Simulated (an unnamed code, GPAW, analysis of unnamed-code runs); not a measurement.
# Preparing Al2ZnS4 as a host crystal, part 2 of 2

Aim: the runs on the perfect crystal Al2ZnS4 that a defect calculation needs first.

unnamed code; plane-wave PAW DFT, PBEsol; single point of the defect-free supercell (the session's first sound run).

So far: Starting point; Defect free supercell on its symmetric sites.

## 3. Defect free supercell relaxed from displaced atoms

This step: plane-wave PAW DFT, PBEsol; relaxation of the defect-free supercell from random displacements, a test of the host's stability (unnamed code).

The input, pristine.rattled/input.yaml:

```yaml
crystal:
  lattice:
    - [9.974044805, 0.0, 0.0]
    - [0.0, 9.974044805, 0.0]
    - [0.0, 0.0, 9.974044805]
  atoms:
    - { symbol: Al, position: [0.375, 0.375, 0.625] }
    - { symbol: Al, position: [0.375, 0.875, 0.125] }
    - { symbol: Al, position: [0.875, 0.375, 0.125] }
    - { symbol: Al, position: [0.875, 0.875, 0.625] }
    - { symbol: Al, position: [0.375, 0.125, 0.875] }
    - { symbol: Al, position: [0.375, 0.625, 0.375] }
    - { symbol: Al, position: [0.875, 0.125, 0.375] }
    - { symbol: Al, position: [0.875, 0.625, 0.875] }
    - { symbol: Al, position: [0.125, 0.125, 0.625] }
    - { symbol: Al, position: [0.125, 0.625, 0.125] }
    - { symbol: Al, position: [0.625, 0.125, 0.125] }
    - { symbol: Al, position: [0.625, 0.625, 0.625] }
    - { symbol: Al, position: [0.125, 0.375, 0.875] }
    - { symbol: Al, position: [0.125, 0.875, 0.375] }
    - { symbol: Al, position: [0.625, 0.375, 0.375] }
    - { symbol: Al, position: [0.625, 0.875, 0.875] }
    - { symbol: Zn, position: [0.25, 0.25, 0.25] }
    - { symbol: Zn, position: [0.25, 0.75, 0.75] }
    - { symbol: Zn, position: [0.75, 0.25, 0.75] }
    - { symbol: Zn, position: [0.75, 0.75, 0.25] }
    - { symbol: Zn, position: [0.0, 0.0, 0.0] }
    - { symbol: Zn, position: [0.0, 0.5, 0.5] }
    - { symbol: Zn, position: [0.5, 0.0, 0.5] }
    - { symbol: Zn, position: [0.5, 0.5, 0.0] }
    - { symbol: S, position: [0.3840668707, 0.1159331293, 0.1159331293] }
    - { symbol: S, position: [0.3840668707, 0.6159331293, 0.6159331293] }
    - { symbol: S, position: [0.8840668707, 0.1159331293, 0.6159331293] }
    - { symbol: S, position: [0.8840668707, 0.6159331293, 0.1159331293] }
    - { symbol: S, position: [0.3659331293, 0.3659331293, 0.8659331293] }
    - { symbol: S, position: [0.3659331293, 0.8659331293, 0.3659331293] }
    - { symbol: S, position: [0.8659331293, 0.3659331293, 0.3659331293] }
    - { symbol: S, position: [0.8659331293, 0.8659331293, 0.8659331293] }
    - { symbol: S, position: [0.3840668707, 0.3840668707, 0.3840668707] }
    - { symbol: S, position: [0.3840668707, 0.8840668707, 0.8840668707] }
    - { symbol: S, position: [0.8840668707, 0.3840668707, 0.8840668707] }
    - { symbol: S, position: [0.8840668707, 0.8840668707, 0.3840668707] }
    - { symbol: S, position: [0.3659331293, 0.1340668707, 0.6340668707] }
    - { symbol: S, position: [0.3659331293, 0.6340668707, 0.1340668707] }
    - { symbol: S, position: [0.8659331293, 0.1340668707, 0.1340668707] }
    - { symbol: S, position: [0.8659331293, 0.6340668707, 0.6340668707] }
    - { symbol: S, position: [0.1340668707, 0.3659331293, 0.6340668707] }
    - { symbol: S, position: [0.1340668707, 0.8659331293, 0.1340668707] }
    - { symbol: S, position: [0.6340668707, 0.3659331293, 0.1340668707] }
    - { symbol: S, position: [0.6340668707, 0.8659331293, 0.6340668707] }
    - { symbol: S, position: [0.1340668707, 0.1340668707, 0.8659331293] }
    - { symbol: S, position: [0.1340668707, 0.6340668707, 0.3659331293] }
    - { symbol: S, position: [0.6340668707, 0.1340668707, 0.3659331293] }
    - { symbol: S, position: [0.6340668707, 0.6340668707, 0.8659331293] }
    - { symbol: S, position: [0.1159331293, 0.3840668707, 0.1159331293] }
    - { symbol: S, position: [0.1159331293, 0.8840668707, 0.6159331293] }
    - { symbol: S, position: [0.6159331293, 0.3840668707, 0.6159331293] }
    - { symbol: S, position: [0.6159331293, 0.8840668707, 0.1159331293] }
    - { symbol: S, position: [0.1159331293, 0.1159331293, 0.3840668707] }
    - { symbol: S, position: [0.1159331293, 0.6159331293, 0.8840668707] }
    - { symbol: S, position: [0.6159331293, 0.1159331293, 0.8840668707] }
    - { symbol: S, position: [0.6159331293, 0.6159331293, 0.3840668707] }
basis:
  ecutwfc: 420
  xc_grid: 2
hamiltonian:
  xc: pbesol
kpoints:
  mp_grid: { grid: [1, 1, 1], shift: [0.25, 0.25, 0.25] }
scf:
  occupations: { method: fermi_dirac, width: 0.01 }
  max_iter: 80
output:
  forces: true
relax:
  f_tol: 0.01
  max_steps: 120
  random_displacement: { amplitude: 0.08, seed: 2371 }
```

Command:

```sh
$ dft run input.yaml --threads 8 --pin off --max-ram 14131MiB --backend cpu --events-out ev --progress --plain --runs-dir out
```

Numbers of over 12 decimals in the logs are rounded to 6 here.

Output:

```text
[... repeated set-up lines and file paths are left out, and long positions are rounded to six places ...]
[...]
Crystal: 56 atoms, lattice volume = 992.234 Å³
Basis set: ecut = 420 eV, 19381 PW (Γ), exchange–correlation on 144×144×144 points (8 copies of the dense FFT grid, shifted against one another)
Bands: 224, of which v1, the nominal top of the filled ones, is band 168 counted from 1 (167 counted from 0)
Symmetry: 1 space group operations
k-points: 1
[...]
SCF iter   1: F=—  HF=-63014.719026 eV  |F-HF|=—  |Δ(HF+E_count)|=         —  Δρ=5.05e-3  dr2=3.09e-1  ethr=1.77e-3  ⟨swp⟩=8.0  Hψ=1060  notcnv=0  defer=36
[...]
SCF iter   8: F=-63014.627618 eV  HF=-63014.627617 eV  |F-HF|=3.11e-7  |Δ(HF+E_count)|=   3.03e-6  Δρ=6.26e-6  dr2=3.95e-7  ethr=7.44e-10  ⟨swp⟩=2.0  Hψ=704  notcnv=0
SCF 1 converged in 8 iterations: F = -63014.627618 eV  dr2 = 3.95e-7
[...]
relax step   1: F+E_penalty+E_count = -63014.62761751 eV  Δ(F+E_penalty+E_count) = +0.000e0 eV  max|allowed force component| = 1.380e0 eV/Å  Δτ_max = 0.0000 Å  (8 SCF iters, dr2 threshold 2.50e-6 eV, accepted)
[... the SCF cycles and remarks between the steps are left out from here to the last step ...]
relax step   2: F+E_penalty+E_count = -63016.04741974 eV  Δ(F+E_penalty+E_count) = -1.420e0 eV  max|allowed force component| = 5.523e-1 eV/Å  Δτ_max = 0.1280 Å  (6 SCF iters, dr2 threshold 1.00e-4 eV, accepted)
relax step   3: F+E_penalty+E_count = -63016.49333321 eV  Δ(F+E_penalty+E_count) = -4.459e-1 eV  max|allowed force component| = 3.597e-2 eV/Å  Δτ_max = 0.1149 Å  (6 SCF iters, dr2 threshold 1.91e-5 eV, accepted)
relax step   4: F+E_penalty+E_count = -63016.48837495 eV  Δ(F+E_penalty+E_count) = +4.958e-3 eV  max|allowed force component| = 7.957e-2 eV/Å  Δτ_max = 0.0130 Å  (7 SCF iters, rejected (line search))
relax step   5: F+E_penalty+E_count = -63016.49501676 eV  Δ(F+E_penalty+E_count) = -1.684e-3 eV  max|allowed force component| = 1.427e-2 eV/Å  Δτ_max = 0.0064 Å  (6 SCF iters, accepted)
SCF iter   1: F=—  HF=-63016.493894 eV  |F-HF|=—  |Δ(HF+E_count)|=         —  Δρ=1.74e-4  dr2=1.67e-4  ethr=4.29e-7  ⟨swp⟩=3.0  Hψ=442  notcnv=0  defer=51
[...]
SCF iter   5: F=-63016.495232 eV  HF=-63016.495232 eV  |F-HF|=2.12e-8  |Δ(HF+E_count)|=   4.44e-7  Δρ=1.79e-6  dr2=3.05e-8  ethr=2.98e-11  ⟨swp⟩=2.0  Hψ=705  notcnv=0
SCF 6 converged in 5 iterations: F = -63016.495232 eV  dr2 = 3.05e-8
relax step   6: F+E_penalty+E_count = -63016.49523220 eV  Δ(F+E_penalty+E_count) = -2.154e-4 eV  max|allowed force component| = 5.627e-3 eV/Å  Δτ_max = 0.0034 Å  (5 SCF iters, accepted)
SCF converged after 5 iterations
Free energy (F): -63016.495232 eV
[...]
Internal energy: -63016.495232 eV  (E = F + TS)
E sigma→0 (E₀):  -63016.495232 eV
Fermi energy:    7.521425 eV
[...]
--- Forces (eV/Å), atoms counted from 1 ---
  atom   1  Al    -0.00228150    -0.00052801     0.00097852
  atom   2  Al     0.00047055     0.00368617     0.00326344
  atom   3  Al     0.00058227    -0.00211004     0.00051499
  atom   4  Al     0.00161188    -0.00090509     0.00141559
  atom   5  Al     0.00155050     0.00174752    -0.00485451
  atom   6  Al     0.00048873     0.00052847    -0.00562646
  atom   7  Al     0.00075297     0.00322768     0.00146432
  atom   8  Al     0.00010312     0.00105595     0.00278622
  atom   9  Al     0.00017742    -0.00558061    -0.00131323
  atom  10  Al    -0.00330624     0.00028287    -0.00319383
  atom  11  Al     0.00102403     0.00141450    -0.00098426
  atom  12  Al     0.00048012     0.00072721    -0.00175423
  atom  13  Al     0.00092673     0.00048114    -0.00191549
  atom  14  Al    -0.00409755    -0.00211341     0.00138522
  atom  15  Al    -0.00085110    -0.00149044    -0.00250124
  atom  16  Al    -0.00521078     0.00032377    -0.00143502
  atom  17  Zn    -0.00161066    -0.00182197    -0.00170789
  atom  18  Zn     0.00251265    -0.00213135    -0.00164486
  atom  19  Zn     0.00109565     0.00218989    -0.00180206
  atom  20  Zn    -0.00229361    -0.00079567    -0.00223856
  atom  21  Zn     0.00124680     0.00055101    -0.00083052
  atom  22  Zn     0.00191303     0.00171628     0.00162174
  atom  23  Zn     0.00189462     0.00015097     0.00020435
  atom  24  Zn     0.00204999     0.00230798     0.00204133
  atom  25  S      0.00134071    -0.00188645     0.00137014
  atom  26  S      0.00057238    -0.00061154     0.00206897
  atom  27  S      0.00129410    -0.00006463    -0.00072431
  atom  28  S      0.00260525    -0.00098949    -0.00050715
  atom  29  S     -0.00192921    -0.00122191    -0.00221846
  atom  30  S     -0.00029672    -0.00156791    -0.00106628
  atom  31  S     -0.00143822    -0.00104396    -0.00114454
  atom  32  S      0.00121897    -0.00017780    -0.00053584
  atom  33  S      0.00211703     0.00151479     0.00238346
  atom  34  S      0.00194875    -0.00007303     0.00157571
  atom  35  S     -0.00058599    -0.00047853    -0.00020826
  atom  36  S      0.00197952     0.00031314     0.00186362
  atom  37  S     -0.00224439     0.00191357     0.00244151
  atom  38  S     -0.00168686     0.00013766     0.00146022
  atom  39  S     -0.00183240     0.00068092     0.00006518
  atom  40  S     -0.00023654    -0.00007638    -0.00184330
  atom  41  S      0.00120336    -0.00006935     0.00099820
  atom  42  S      0.00126560    -0.00268209     0.00115450
  atom  43  S      0.00173391    -0.00142381     0.00202623
  atom  44  S     -0.00100101     0.00041744    -0.00022178
  atom  45  S      0.00090202     0.00130299    -0.00002150
  atom  46  S      0.00128339     0.00128157    -0.00096590
  atom  47  S      0.00040606     0.00035241    -0.00159243
  atom  48  S     -0.00185833    -0.00152913     0.00122760
  atom  49  S     -0.00050698     0.00112826     0.00045441
  atom  50  S     -0.00139598     0.00382940    -0.00136030
  atom  51  S     -0.00011249     0.00143364    -0.00064334
  atom  52  S     -0.00113317     0.00022291    -0.00012009
  atom  53  S      0.00034254    -0.00061607     0.00193872
  atom  54  S     -0.00048831    -0.00019468     0.00180402
  atom  55  S     -0.00172742    -0.00277482     0.00382228
  atom  56  S     -0.00099171     0.00001216     0.00266204
  max |Σ_I F_I| component: 2.59e-5 eV/Å
--- Relaxed structure (6 steps of the walk, 5 accepted, 0 SCFs on fresh bases) ---
  F+E_penalty+E_count = -63016.49523220 eV   max|allowed force component| = 5.627e-3 eV/Å
  atoms:
    - { symbol: Al, position: [0.374917, 0.374681, 0.625189] }
    - { symbol: Al, position: [0.374900, 0.874598, 0.125089] }
    - { symbol: Al, position: [0.874834, 0.374758, 0.125180] }
    - { symbol: Al, position: [0.874877, 0.874713, 0.625130] }
    - { symbol: Al, position: [0.374827, 0.124645, 0.875255] }
    - { symbol: Al, position: [0.374869, 0.624698, 0.375303] }
    - { symbol: Al, position: [0.874845, 0.124638, 0.375141] }
    - { symbol: Al, position: [0.874915, 0.624670, 0.875145] }
    - { symbol: Al, position: [0.124862, 0.124790, 0.625185] }
    - { symbol: Al, position: [0.124938, 0.624678, 0.125259] }
    - { symbol: Al, position: [0.624843, 0.124685, 0.125211] }
    - { symbol: Al, position: [0.624882, 0.624685, 0.625228] }
    - { symbol: Al, position: [0.124875, 0.374669, 0.875232] }
    - { symbol: Al, position: [0.124990, 0.874762, 0.375160] }
    - { symbol: Al, position: [0.624900, 0.374721, 0.375227] }
    - { symbol: Al, position: [0.625002, 0.874710, 0.875210] }
    - { symbol: Zn, position: [0.250513, 0.250333, 0.250812] }
    - { symbol: Zn, position: [0.250390, 0.750343, 0.750820] }
    - { symbol: Zn, position: [0.750474, 0.250237, 0.750838] }
    - { symbol: Zn, position: [0.750526, 0.750295, 0.250834] }
    - { symbol: Zn, position: [-0.000773, -0.000918, -0.000378] }
    - { symbol: Zn, position: [-0.000775, 0.499053, 0.499556] }
    - { symbol: Zn, position: [0.499245, -0.000920, 0.499610] }
    - { symbol: Zn, position: [0.499252, 0.499055, -0.000483] }
    - { symbol: S, position: [0.383686, 0.115612, 0.116129] }
    - { symbol: S, position: [0.383706, 0.615648, 0.616167] }
    - { symbol: S, position: [0.883696, 0.115642, 0.616109] }
    - { symbol: S, position: [0.883717, 0.615663, 0.116122] }
    - { symbol: S, position: [0.365525, 0.365309, 0.865845] }
    - { symbol: S, position: [0.365571, 0.865345, 0.365802] }
    - { symbol: S, position: [0.865523, 0.365324, 0.365826] }
    - { symbol: S, position: [0.865567, 0.865334, 0.865809] }
    - { symbol: S, position: [0.384236, 0.384047, 0.384546] }
    - { symbol: S, position: [0.384268, 0.884024, 0.884495] }
    - { symbol: S, position: [0.884240, 0.384041, 0.884541] }
    - { symbol: S, position: [0.884274, 0.884047, 0.384498] }
    - { symbol: S, position: [0.366044, 0.133738, 0.634257] }
    - { symbol: S, position: [0.366088, 0.633717, 0.134274] }
    - { symbol: S, position: [0.866030, 0.133776, 0.134237] }
    - { symbol: S, position: [0.866058, 0.633756, 0.634248] }
    - { symbol: S, position: [0.133937, 0.365889, 0.634256] }
    - { symbol: S, position: [0.133957, 0.865873, 0.134226] }
    - { symbol: S, position: [0.633900, 0.365867, 0.134239] }
    - { symbol: S, position: [0.633965, 0.865855, 0.634244] }
    - { symbol: S, position: [0.133901, 0.133727, 0.866356] }
    - { symbol: S, position: [0.133934, 0.633763, 0.366391] }
    - { symbol: S, position: [0.633914, 0.133758, 0.366379] }
    - { symbol: S, position: [0.633978, 0.633765, 0.866358] }
    - { symbol: S, position: [0.115813, 0.383520, 0.116146] }
    - { symbol: S, position: [0.115829, 0.883545, 0.616108] }
    - { symbol: S, position: [0.615836, 0.383514, 0.616164] }
    - { symbol: S, position: [0.615856, 0.883523, 0.116132] }
    - { symbol: S, position: [0.115808, 0.115672, 0.384000] }
    - { symbol: S, position: [0.115838, 0.615619, 0.884047] }
    - { symbol: S, position: [0.615809, 0.115641, 0.884014] }
    - { symbol: S, position: [0.615833, 0.615636, 0.384034] }
```

Wall time 47 s (8 threads of Arm Neoverse N1, shared host); peak memory 1.5 GiB; 5.8 min of CPU time.

Relaxation path:

| step | energy less that of the first step (eV) | largest force component (eV/Å) |
| --- | --- | --- |
| 1 | 0.0000 | 1.3804 |
| 2 | -1.4198 | 0.5523 |
| 3 | -1.8657 | 0.0360 |
| 4 | -1.8608 | 0.0796 |
| 5 | -1.8674 | 0.0143 |
| 6 | -1.8676 | 0.0056 |

Relaxation step 4 was tried and not accepted.

The atoms that moved most (Å, from the sites as typed, ahead of the random displacement, the mean shift of all atoms taken out):

```
atom      dx      dy      dz  length
Zn24  -0.006  -0.006  -0.007   0.011
Zn22  -0.007  -0.006  -0.006   0.011
Zn17   0.006   0.006   0.006   0.011
Zn20   0.006   0.006   0.006   0.011
Zn21  -0.007  -0.006  -0.006   0.011
Zn23  -0.006  -0.006  -0.006   0.011
Zn18   0.005   0.006   0.006   0.010
Zn19   0.006   0.005   0.006   0.010
```

The relaxation ends 33 meV an atom lower than the displaced start, with a largest force component of 0.0056 eV/Å.

## 4. What came out

- symmetric supercell less the displaced and relaxed one: 0.003 eV

The energy fell by 1.868 eV from the randomly displaced start; against the sites as typed, Zn24 ends farthest off, by 0.01 Å, once the mean shift is taken out. The displaced cell ends within 0.01 eV of the symmetric one, so no lower structure shows in this supercell. All at zero temperature.

[Logs are printed without paths, hosts, clocks, repeated set-up lines and the standing remarks that a program may print on its own settings, such as how far it seeks lower states.]

[Hosts, paths, dates, database ids (printed as entryN), source tags and the programs' standing remarks are cut or masked in the printed files.]

[Runs of the host that timed out are not shown.]

[For some hosts the program warned that the k-mesh of the response run may be too coarse for force constants and the static dielectric constant; such warnings are not always shown.]
